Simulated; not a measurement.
# Preparing Li7Br3O2 (I4/mmm) as a host crystal, part 2 of 3

Aim: the runs on the perfect crystal Li7Br3O2 (I4/mmm) that a defect calculation needs first.

Plane-wave PAW DFT, PBEsol; relaxation of the host's cell and atoms (the session's first sound run).

So far: The starting structure; Host cell relaxation. The relaxed cell has a = 3.912, c = 21.400 Å (conventional setting).

### Step 3. Dielectric tensors of the host

The response to a uniform electric field gives the electronic dielectric tensor.

This step: plane-wave PAW DFPT, PBEsol; dielectric tensors, Born charges and zone-centre modes of the host.

Input file eps/input.yaml:

```yaml
crystal:
  lattice:
    - [-1.9562164678, 1.9562164678, 10.700221224]
    - [1.9562164678, -1.9562164678, 10.700221224]
    - [1.9562164678, 1.9562164678, -10.700221224]
  atoms:
    - { symbol: Li, position: [0.0929188579, 0.5929188579, 0.5] }
    - { symbol: Li, position: [0.5929188579, 0.0929188579, 0.5] }
    - { symbol: Li, position: [0.9070811421, 0.4070811421, 0.5] }
    - { symbol: Li, position: [0.4070811421, 0.9070811421, 0.5] }
    - { symbol: Li, position: [0.180007033, 0.180007033, 0.0] }
    - { symbol: Li, position: [0.819992967, 0.819992967, 0.0] }
    - { symbol: Li, position: [0.0, 0.0, 0.0] }
    - { symbol: Br, position: [0.5, 0.5, 0.0] }
    - { symbol: Br, position: [0.6890079554, 0.6890079554, 0.0] }
    - { symbol: Br, position: [0.3109920446, 0.3109920446, 0.0] }
    - { symbol: O, position: [0.9081392749, 0.9081392749, 0.0] }
    - { symbol: O, position: [0.0918607251, 0.0918607251, 0.0] }
basis:
  ecutwfc: 420
hamiltonian:
  xc: pbesol
kpoints:
  mp_grid: { grid: [9, 9, 9] }
scf:
  occupations: { method: fixed }
  max_iter: 100
phonons:
  method: dfpt
  dielectric: true
  rigid_motions: translations
```

Command:

```bash
> dft run input.yaml --threads 8 --pin off --max-ram 17899MiB --backend cpu --events-out ev --progress --plain --runs-dir out
```

Numbers of over 12 decimals in the logs are rounded to 6 here.

The program printed:

```text
[...]
Crystal: 12 atoms, lattice volume = 163.790 Å³
Basis set: ecut = 420 eV, 3287 PW (Γ), exchange–correlation on 150×150×150 points (8 copies of the dense FFT grid, shifted against one another)
Bands: 39, of which v1, the nominal top of the filled ones, is band 27 counted from 1 (26 counted from 0)
Symmetry: 16 space group operations
k-points: 365 of 729 (irreducible under 1 space group operation, time reversal used)
[...]
SCF iter   1: F=—  HF=-10767.478383 eV  |F-HF|=—  |Δ(HF+E_count)|=         —  Δρ=8.10e-3  dr2=9.85e-2  ethr=1.77e-3  ⟨swp⟩=5.9  Hψ=59917  notcnv=0  defer=3349
[...]
SCF iter   9: F=-10767.452452 eV  HF=-10767.452452 eV  |F-HF|=0.00e0  |Δ(HF+E_count)|=  3.27e-11  Δρ=5.53e-8  dr2=7.00e-12  ethr=1.00e-12  ⟨swp⟩=17.2  Hψ=111250  notcnv=0
SCF 1 converged in 9 iterations: F = -10767.452452 eV  dr2 = 7.00e-12
[...]
NSCF: frozen V_eff on 11 k-points
DFPT response loops at Γ: preconditioner auto → Resta (q_TF=auto, 2.268 Å⁻¹)  ε∞=3.7 (no band partly filled); β = 1.00, the filter's whole step (`scf.mixing.beta` (0.50) is not read by the response loops at its default; [...]
SCF converged after 9 iterations
Free energy (F): -10767.452452 eV
[...]
Internal energy: -10767.452452 eV  (E = F + TS)
E sigma→0 (E₀):  -10767.452452 eV
Fermi energy:    3.394590 eV
[...]
--- Band table (eV; the first three rows and the last of 365) ---
[...]
[... further k-points left out ...]
--- Phonons (Γ-DFPT): 13 representative perturbations + reference, on 365 of 729 k-points (Σ response iterations 45) ---
  k mesh reduced under 1 symmetry operation, with k and −k counted as one. Each operation leaves every solved perturbation unchanged. A smaller set is not considered because the run solves the response to a homogeneous field
  ASR residual: 5.335e-4 → 0.000e0 eV/Å²; symmetrization residual: 2.618e-6 eV/Å²
  ASR residual per site (eV/Å²): 2.13e-5 2.13e-5 2.13e-5 2.13e-5 5.34e-4 5.34e-4 5.13e-4 7.10e-5 1.04e-4 1.04e-4 1.57e-5 1.57e-5
  Γ frequencies (cm⁻¹): 0.00 0.00 0.00 74.26 74.26 83.11 83.11 102.93 103.86 154.16 154.16 155.39 157.07 157.07 221.92 224.21 224.21 227.77 227.77 255.29 267.86 267.86 268.02 357.90 357.90 360.11 360.11 415.23 425.06 453.99 488.27 491.23 491.23 492.82 492.82 [...]
  ε∞ (high-frequency dielectric tensor):
        3.611421     0.000000    -0.000000
        0.000000     3.611421     0.000000
       -0.000000    -0.000000     3.614848
  ε⁰ (static dielectric tensor: ions relaxed, cell fixed):
       12.757067    -0.000000     0.000000
       -0.000000    12.757067    -0.000000
        0.000000    -0.000000    11.236954
  ε⁰ − ε∞ (ionic part):
        9.145646    -0.000000     0.000000
       -0.000000     9.145646    -0.000000
        0.000000    -0.000000     7.622106
  softest optical mode at Γ: 74.26 cm⁻¹; the repairs (sum rule, projections) moved no ω² at Γ by more than (4.96 cm⁻¹)²
  Born effective charges Z* (e; rows j = field, columns β = displacement):
    site 0:
         0.97729    0.00000   -0.00000
         0.00000    1.18932    0.00000
         0.00000    0.00000    1.20877
    site 1:
         1.18932    0.00000   -0.00000
         0.00000    0.97729   -0.00000
        -0.00000    0.00000    1.20877
    site 2:
         0.97729    0.00000    0.00000
         0.00000    1.18932    0.00000
         0.00000    0.00000    1.20877
    site 3:
         1.18932    0.00000   -0.00000
         0.00000    0.97729   -0.00000
         0.00000    0.00000    1.20877
    site 4:
         1.22294    0.00000   -0.00000
         0.00000    1.22294   -0.00000
        -0.00000    0.00000    1.09291
    site 5:
         1.22294    0.00000    0.00000
         0.00000    1.22294   -0.00000
         0.00000    0.00000    1.09291
    site 6:
         1.20854    0.00000   -0.00000
         0.00000    1.20854    0.00000
         0.00000    0.00000    0.96843
    site 7:
        -1.19784    0.00000   -0.00000
         0.00000   -1.19784   -0.00000
         0.00000    0.00000   -1.19112
    site 8:
        -1.24402    0.00000   -0.00000
         0.00000   -1.24402    0.00000
         0.00000    0.00000   -1.22601
    site 9:
        -1.24402    0.00000    0.00000
         0.00000   -1.24402    0.00000
        -0.00000    0.00000   -1.22601
    site 10:
        -2.15089    0.00000    0.00000
[...]
site 11:
[...]
Z* charge neutrality: 2.237e-5 e pre-enforcement
  k-mesh period / interband length: 35.2 Å / 1.57 Å = 22.41 at k = (0.2222, -0.2222, 0.2222), direct gap 4.765 eV — 14 or more, which is no proof of convergence
  optical modes at Γ without the LO–TO term, one row a degenerate level:
      ω (cm⁻¹)  modes    IR ((D/Å)²/amu)
[...]
optical modes at Γ + LO–TO along q̂ = [1.0000, 0.0000, 0.0000]:
      ω (cm⁻¹)  modes    IR ((D/Å)²/amu)
[...]
optical modes at Γ + LO–TO along q̂ = [0.0000, 1.0000, 0.0000]:
      ω (cm⁻¹)  modes    IR ((D/Å)²/amu)
[...]
optical modes at Γ + LO–TO along q̂ = [0.0000, 0.0000, 1.0000]:
      ω (cm⁻¹)  modes    IR ((D/Å)²/amu)
[...]
255.29      1             0.0000
        267.86      2             0.0501
        268.02      1             0.0000
        357.90      2             0.0000
        360.11      2            53.5796
        425.06      1             0.0000
        439.21      1             1.3605
        457.72      1             0.4436
        491.23      2             0.0000
        492.82      2            15.1046
        580.24      1             0.0000
        600.79      1            41.0967
```

Run time: 28 min. Hardware: 8 threads of Arm Neoverse V2, shared host; peak memory 9.3 GiB; 3.6 h of CPU time.

Electronic dielectric tensor:

```
3.61 0.00 0.00
0.00 3.61 0.00
0.00 0.00 3.61
```

Static dielectric tensor:

```
12.76  0.00  0.00
 0.00 12.76  0.00
 0.00  0.00 11.24
```

The electronic dielectric tensor is isotropic, 3.61. The principal values of the static dielectric tensor are 11.24, 12.76 and 12.76.

### Step 4. Defect free supercell relaxed in its symmetry

This cell, the one that will hold the defects, is built from the relaxed host. Its coarser k-points can move the atoms a little, so it is relaxed from the symmetric sites, as the reference for the test of stability.

This step: plane-wave PAW DFT, PBEsol; relaxation of the defect-free supercell in its symmetry.

System of this step: Li7Br3O2 (I4/mmm). The cell holds 48 atoms: 28 Li, 12 Br and 8 O. Cell: a = 7.825 Å, b = 7.825 Å, c = 11.052 Å, α = 100.2°, β = 100.2°, γ = 90.0°.

Input file pristine.symmetric/input.yaml:

```yaml
crystal:
  lattice:
    - [0.0, -7.8248658712, 0.0]
    - [7.8248658712, 0.0, 0.0]
    - [-1.9562164678, 1.9562164678, 10.700221224]
  atoms:
    - { symbol: Li, position: [0.046459429, 0.296459429, 0.1858377159] }
    - { symbol: Li, position: [0.296459429, 0.046459429, 0.1858377159] }
    - { symbol: Li, position: [0.453540571, 0.203540571, 0.8141622841] }
    - { symbol: Li, position: [0.203540571, 0.453540571, 0.8141622841] }
    - { symbol: Li, position: [0.0900035165, 0.0900035165, 0.3600140659] }
    - { symbol: Li, position: [0.4099964835, 0.4099964835, 0.6399859341] }
    - { symbol: Li, position: [0.0, 0.0, 0.0] }
    - { symbol: Br, position: [0.25, 0.25, 0.0] }
    - { symbol: Br, position: [0.3445039777, 0.3445039777, 0.3780159108] }
    - { symbol: Br, position: [0.1554960223, 0.1554960223, 0.6219840892] }
    - { symbol: O, position: [0.4540696374, 0.4540696374, 0.8162785497] }
    - { symbol: O, position: [0.0459303626, 0.0459303626, 0.1837214503] }
    - { symbol: Li, position: [0.046459429, 0.796459429, 0.1858377159] }
    - { symbol: Li, position: [0.296459429, 0.546459429, 0.1858377159] }
    - { symbol: Li, position: [0.453540571, 0.703540571, 0.8141622841] }
    - { symbol: Li, position: [0.203540571, 0.953540571, 0.8141622841] }
    - { symbol: Li, position: [0.0900035165, 0.5900035165, 0.3600140659] }
    - { symbol: Li, position: [0.4099964835, 0.9099964835, 0.6399859341] }
    - { symbol: Li, position: [0.0, 0.5, 0.0] }
    - { symbol: Br, position: [0.25, 0.75, 0.0] }
    - { symbol: Br, position: [0.3445039777, 0.8445039777, 0.3780159108] }
    - { symbol: Br, position: [0.1554960223, 0.6554960223, 0.6219840892] }
    - { symbol: O, position: [0.4540696374, 0.9540696374, 0.8162785497] }
    - { symbol: O, position: [0.0459303626, 0.5459303626, 0.1837214503] }
    - { symbol: Li, position: [0.546459429, 0.296459429, 0.1858377159] }
    - { symbol: Li, position: [0.796459429, 0.046459429, 0.1858377159] }
    - { symbol: Li, position: [0.953540571, 0.203540571, 0.8141622841] }
    - { symbol: Li, position: [0.703540571, 0.453540571, 0.8141622841] }
    - { symbol: Li, position: [0.5900035165, 0.0900035165, 0.3600140659] }
    - { symbol: Li, position: [0.9099964835, 0.4099964835, 0.6399859341] }
    - { symbol: Li, position: [0.5, 0.0, 0.0] }
    - { symbol: Br, position: [0.75, 0.25, 0.0] }
    - { symbol: Br, position: [0.8445039777, 0.3445039777, 0.3780159108] }
    - { symbol: Br, position: [0.6554960223, 0.1554960223, 0.6219840892] }
    - { symbol: O, position: [0.9540696374, 0.4540696374, 0.8162785497] }
    - { symbol: O, position: [0.5459303626, 0.0459303626, 0.1837214503] }
    - { symbol: Li, position: [0.546459429, 0.796459429, 0.1858377159] }
    - { symbol: Li, position: [0.796459429, 0.546459429, 0.1858377159] }
    - { symbol: Li, position: [0.953540571, 0.703540571, 0.8141622841] }
    - { symbol: Li, position: [0.703540571, 0.953540571, 0.8141622841] }
    - { symbol: Li, position: [0.5900035165, 0.5900035165, 0.3600140659] }
    - { symbol: Li, position: [0.9099964835, 0.9099964835, 0.6399859341] }
    - { symbol: Li, position: [0.5, 0.5, 0.0] }
    - { symbol: Br, position: [0.75, 0.75, 0.0] }
    - { symbol: Br, position: [0.8445039777, 0.8445039777, 0.3780159108] }
    - { symbol: Br, position: [0.6554960223, 0.6554960223, 0.6219840892] }
    - { symbol: O, position: [0.9540696374, 0.9540696374, 0.8162785497] }
    - { symbol: O, position: [0.5459303626, 0.5459303626, 0.1837214503] }
basis:
  ecutwfc: 420
  xc_grid: 2
hamiltonian:
  xc: pbesol
kpoints:
  mp_grid: { grid: [1, 1, 1] }
scf:
  occupations: { method: fermi_dirac, width: 0.01 }
  max_iter: 100
  lower_state_search: "off"
output:
  forces: true
relax:
  f_tol: 0.015
  max_steps: 60
  escape_saddle: false
checkpoint:
  write: "../pristine.symmetric.run"
  compress: false
  write_wavefunctions: false
  write_every: 100000
```

The program printed:

```text
[...]
Crystal: 48 atoms, lattice volume = 655.159 Å³
Basis set: ecut = 420 eV, 12885 PW (Γ), exchange–correlation on 108×108×150 points (8 copies of the dense FFT grid, shifted against one another)
Bands: 156, of which v1, the nominal top of the filled ones, is band 108 counted from 1 (107 counted from 0)
Symmetry: 16 space group operations
[...]
k-points: 1
[...]
SCF iter   1: F=—  HF=-43067.677927 eV  |F-HF|=—  |Δ(HF+E_count)|=         —  Δρ=9.30e-3  dr2=5.84e-1  ethr=1.77e-3  ⟨swp⟩=9.0  Hψ=869  notcnv=0  defer=14
[...]
SCF iter   6: F=-43067.525969 eV  HF=-43067.525969 eV  |F-HF|=4.44e-8  |Δ(HF+E_count)|=   1.68e-6  Δρ=1.07e-5  dr2=8.24e-7  ethr=2.60e-9  ⟨swp⟩=5.0  Hψ=449  notcnv=0
SCF 1 converged in 6 iterations: F = -43067.525969 eV  dr2 = 8.24e-7
[...]
relax step   1: F+E_penalty+E_count = -43067.52596908 eV  Δ(F+E_penalty+E_count) = +0.000e0 eV  max|allowed force component| = 4.706e-2 eV/Å  Δτ_max = 0.0000 Å  (6 SCF iters, dr2 threshold 5.63e-6 eV, accepted)
[...]
relax step   2: F+E_penalty+E_count = -43067.52859255 eV  Δ(F+E_penalty+E_count) = -2.623e-3 eV  max|allowed force component| = 3.622e-2 eV/Å  Δτ_max = 0.0133 Å  (6 SCF iters, accepted)
relax step   3: F+E_penalty+E_count = -43067.52980979 eV  Δ(F+E_penalty+E_count) = -1.217e-3 eV  max|allowed force component| = 2.625e-2 eV/Å  Δτ_max = 0.0181 Å  (6 SCF iters, accepted)
relax step   4: F+E_penalty+E_count = -43067.53051768 eV  Δ(F+E_penalty+E_count) = -7.079e-4 eV  max|allowed force component| = 2.870e-3 eV/Å  Δτ_max = 0.0060 Å  (5 SCF iters, dr2 threshold 3.62e-7 eV, accepted)
[...]
SCF iter   3: F=-43067.530518 eV  HF=-43067.530518 eV  |F-HF|=5.41e-9  |Δ(HF+E_count)|=   1.46e-9  Δρ=2.08e-6  dr2=2.48e-8  ethr=3.95e-11  ⟨swp⟩=2.0  Hψ=376  notcnv=0
SCF 5 converged in 3 iterations: F = -43067.530518 eV  dr2 = 2.48e-8
relax step   5: F+E_penalty+E_count = -43067.53051768 eV  Δ(F+E_penalty+E_count) = +3.922e-9 eV  max|allowed force component| = 2.867e-3 eV/Å  Δτ_max = 0.0000 Å  (3 SCF iters, accepted)
SCF converged after 3 iterations
Free energy (F): -43067.530518 eV
[...]
Internal energy: -43067.530518 eV  (E = F + TS)
E sigma→0 (E₀):  -43067.530518 eV
Fermi energy:    5.647485 eV
[...]
--- Forces (eV/Å), atoms counted from 1 ---
  atom   1  Li    -0.00007563     0.00049205     0.00125691
  atom   2  Li    -0.00049205     0.00007563     0.00125691
  atom   3  Li     0.00007563    -0.00049205    -0.00125691
  atom   4  Li     0.00049205    -0.00007563    -0.00125691
  atom   5  Li    -0.00103034     0.00103034     0.00006016
  atom   6  Li     0.00103034    -0.00103034    -0.00006016
  atom   7  Li    -0.00000000    -0.00000000    -0.00000000
  atom   8  Br     0.00000000     0.00000000    -0.00000000
  atom   9  Br     0.00079028    -0.00079028    -0.00030729
  atom  10  Br    -0.00079028     0.00079028     0.00030729
  atom  11  O     -0.00056767     0.00056767     0.00286678
  atom  12  O      0.00056767    -0.00056767    -0.00286678
  atom  13  Li    -0.00007563     0.00049205     0.00125691
  atom  14  Li    -0.00049205     0.00007563     0.00125691
  atom  15  Li     0.00007563    -0.00049205    -0.00125691
  atom  16  Li     0.00049205    -0.00007563    -0.00125691
  atom  17  Li    -0.00103034     0.00103034     0.00006016
  atom  18  Li     0.00103034    -0.00103034    -0.00006016
  atom  19  Li    -0.00000000     0.00000000    -0.00000000
  atom  20  Br     0.00000000     0.00000000    -0.00000000
  atom  21  Br     0.00079028    -0.00079028    -0.00030729
  atom  22  Br    -0.00079028     0.00079028     0.00030729
  atom  23  O     -0.00056767     0.00056767     0.00286678
  atom  24  O      0.00056767    -0.00056767    -0.00286678
  atom  25  Li    -0.00007563     0.00049205     0.00125691
  atom  26  Li    -0.00049205     0.00007563     0.00125691
  atom  27  Li     0.00007563    -0.00049205    -0.00125691
  atom  28  Li     0.00049205    -0.00007563    -0.00125691
  atom  29  Li    -0.00103034     0.00103034     0.00006016
  atom  30  Li     0.00103034    -0.00103034    -0.00006016
  atom  31  Li    -0.00000000     0.00000000    -0.00000000
  atom  32  Br     0.00000000     0.00000000     0.00000000
  atom  33  Br     0.00079028    -0.00079028    -0.00030729
  atom  34  Br    -0.00079028     0.00079028     0.00030729
  atom  35  O     -0.00056767     0.00056767     0.00286678
  atom  36  O      0.00056767    -0.00056767    -0.00286678
  atom  37  Li    -0.00007563     0.00049205     0.00125691
  atom  38  Li    -0.00049205     0.00007563     0.00125691
  atom  39  Li     0.00007563    -0.00049205    -0.00125691
  atom  40  Li     0.00049205    -0.00007563    -0.00125691
  atom  41  Li    -0.00103034     0.00103034     0.00006016
  atom  42  Li     0.00103034    -0.00103034    -0.00006016
  atom  43  Li    -0.00000000     0.00000000     0.00000000
  atom  44  Br     0.00000000     0.00000000    -0.00000000
  atom  45  Br     0.00079028    -0.00079028    -0.00030729
  atom  46  Br    -0.00079028     0.00079028     0.00030729
  atom  47  O     -0.00056767     0.00056767     0.00286678
  atom  48  O      0.00056767    -0.00056767    -0.00286678
  max |Σ_I F_I| component: 2.60e-18 eV/Å
--- Relaxed structure (5 steps of the walk, 5 accepted, 0 SCFs on fresh bases) ---
  F+E_penalty+E_count = -43067.53051768 eV   max|allowed force component| = 2.867e-3 eV/Å
  atoms:
    - { symbol: Li, position: [0.046526, 0.296574, 0.186589] }
    - { symbol: Li, position: [0.296574, 0.046526, 0.186589] }
    - { symbol: Li, position: [0.453474, 0.203426, 0.813411] }
    - { symbol: Li, position: [0.203426, 0.453474, 0.813411] }
    - { symbol: Li, position: [0.090183, 0.090183, 0.361814] }
    - { symbol: Li, position: [0.409817, 0.409817, 0.638186] }
    - { symbol: Li, position: [0, 0, 0] }
    - { symbol: Br, position: [0.25, 0.25, 0] }
    - { symbol: Br, position: [0.344781, 0.344781, 0.379044] }
    - { symbol: Br, position: [0.155219, 0.155219, 0.620956] }
    - { symbol: O, position: [0.453843, 0.453843, 0.815370] }
    - { symbol: O, position: [0.046157, 0.046157, 0.184630] }
    - { symbol: Li, position: [0.046526, 0.796574, 0.186589] }
    - { symbol: Li, position: [0.296574, 0.546526, 0.186589] }
    - { symbol: Li, position: [0.453474, 0.703426, 0.813411] }
    - { symbol: Li, position: [0.203426, 0.953474, 0.813411] }
    - { symbol: Li, position: [0.090183, 0.590183, 0.361814] }
    - { symbol: Li, position: [0.409817, 0.909817, 0.638186] }
    - { symbol: Li, position: [0, 0.5, 0] }
    - { symbol: Br, position: [0.25, 0.75, 0] }
    - { symbol: Br, position: [0.344781, 0.844781, 0.379044] }
    - { symbol: Br, position: [0.155219, 0.655219, 0.620956] }
    - { symbol: O, position: [0.453843, 0.953843, 0.815370] }
    - { symbol: O, position: [0.046157, 0.546157, 0.184630] }
    - { symbol: Li, position: [0.546526, 0.296574, 0.186589] }
    - { symbol: Li, position: [0.796574, 0.046526, 0.186589] }
    - { symbol: Li, position: [0.953474, 0.203426, 0.813411] }
    - { symbol: Li, position: [0.703426, 0.453474, 0.813411] }
    - { symbol: Li, position: [0.590183, 0.090183, 0.361814] }
    - { symbol: Li, position: [0.909817, 0.409817, 0.638186] }
    - { symbol: Li, position: [0.5, 0, 0] }
    - { symbol: Br, position: [0.75, 0.25, 0] }
    - { symbol: Br, position: [0.844781, 0.344781, 0.379044] }
    - { symbol: Br, position: [0.655219, 0.155219, 0.620956] }
    - { symbol: O, position: [0.953843, 0.453843, 0.815370] }
    - { symbol: O, position: [0.546157, 0.046157, 0.184630] }
    - { symbol: Li, position: [0.546526, 0.796574, 0.186589] }
    - { symbol: Li, position: [0.796574, 0.546526, 0.186589] }
    - { symbol: Li, position: [0.953474, 0.703426, 0.813411] }
    - { symbol: Li, position: [0.703426, 0.953474, 0.813411] }
    - { symbol: Li, position: [0.590183, 0.590183, 0.361814] }
    - { symbol: Li, position: [0.909817, 0.909817, 0.638186] }
    - { symbol: Li, position: [0.5, 0.5, 0] }
    - { symbol: Br, position: [0.75, 0.75, 0] }
    - { symbol: Br, position: [0.844781, 0.844781, 0.379044] }
    - { symbol: Br, position: [0.655219, 0.655219, 0.620956] }
    - { symbol: O, position: [0.953843, 0.953843, 0.815370] }
    - { symbol: O, position: [0.546157, 0.546157, 0.184630] }
```

Wall time 5 s (8 threads); peak memory 0.65 GiB; 30 s of CPU time.

Step by step:

```tsv
step	energy less that of the first step (eV)	largest force component (eV/Å)
1	0.0000	0.0471
2	-0.0026	0.0362
3	-0.0038	0.0263
4	-0.0045	0.0029
5	-0.0045	0.0029
```

Forces are held to the 16 operations that the run works with; a distortion that breaks them can't arise in this run.

The atoms that moved most (Å):

```tsv
atom	dx	dy	dz	length
Li6	0.002	-0.002	-0.019	0.019
Li18	0.002	-0.002	-0.019	0.019
Li30	0.002	-0.002	-0.019	0.019
Li42	0.002	-0.002	-0.019	0.019
Li5	-0.002	0.002	0.019	0.019
Li17	-0.002	0.002	0.019	0.019
Li29	-0.002	0.002	0.019	0.019
Li41	-0.002	0.002	0.019	0.019
```

(Part 2 of 3 ends here.)

[Logs are printed without paths, hosts, clocks, repeated set-up lines and the standing remarks that a program may print on its own settings, such as how far it seeks lower states.]

[Hosts, paths, dates, database ids (printed as entryN), source tags and the programs' standing remarks are cut or masked in the printed files.]

[Runs of the host that timed out are not shown.]

[For some hosts the program warned that the k-mesh of the response run may be too coarse for force constants and the static dielectric constant; such warnings are not always shown.]
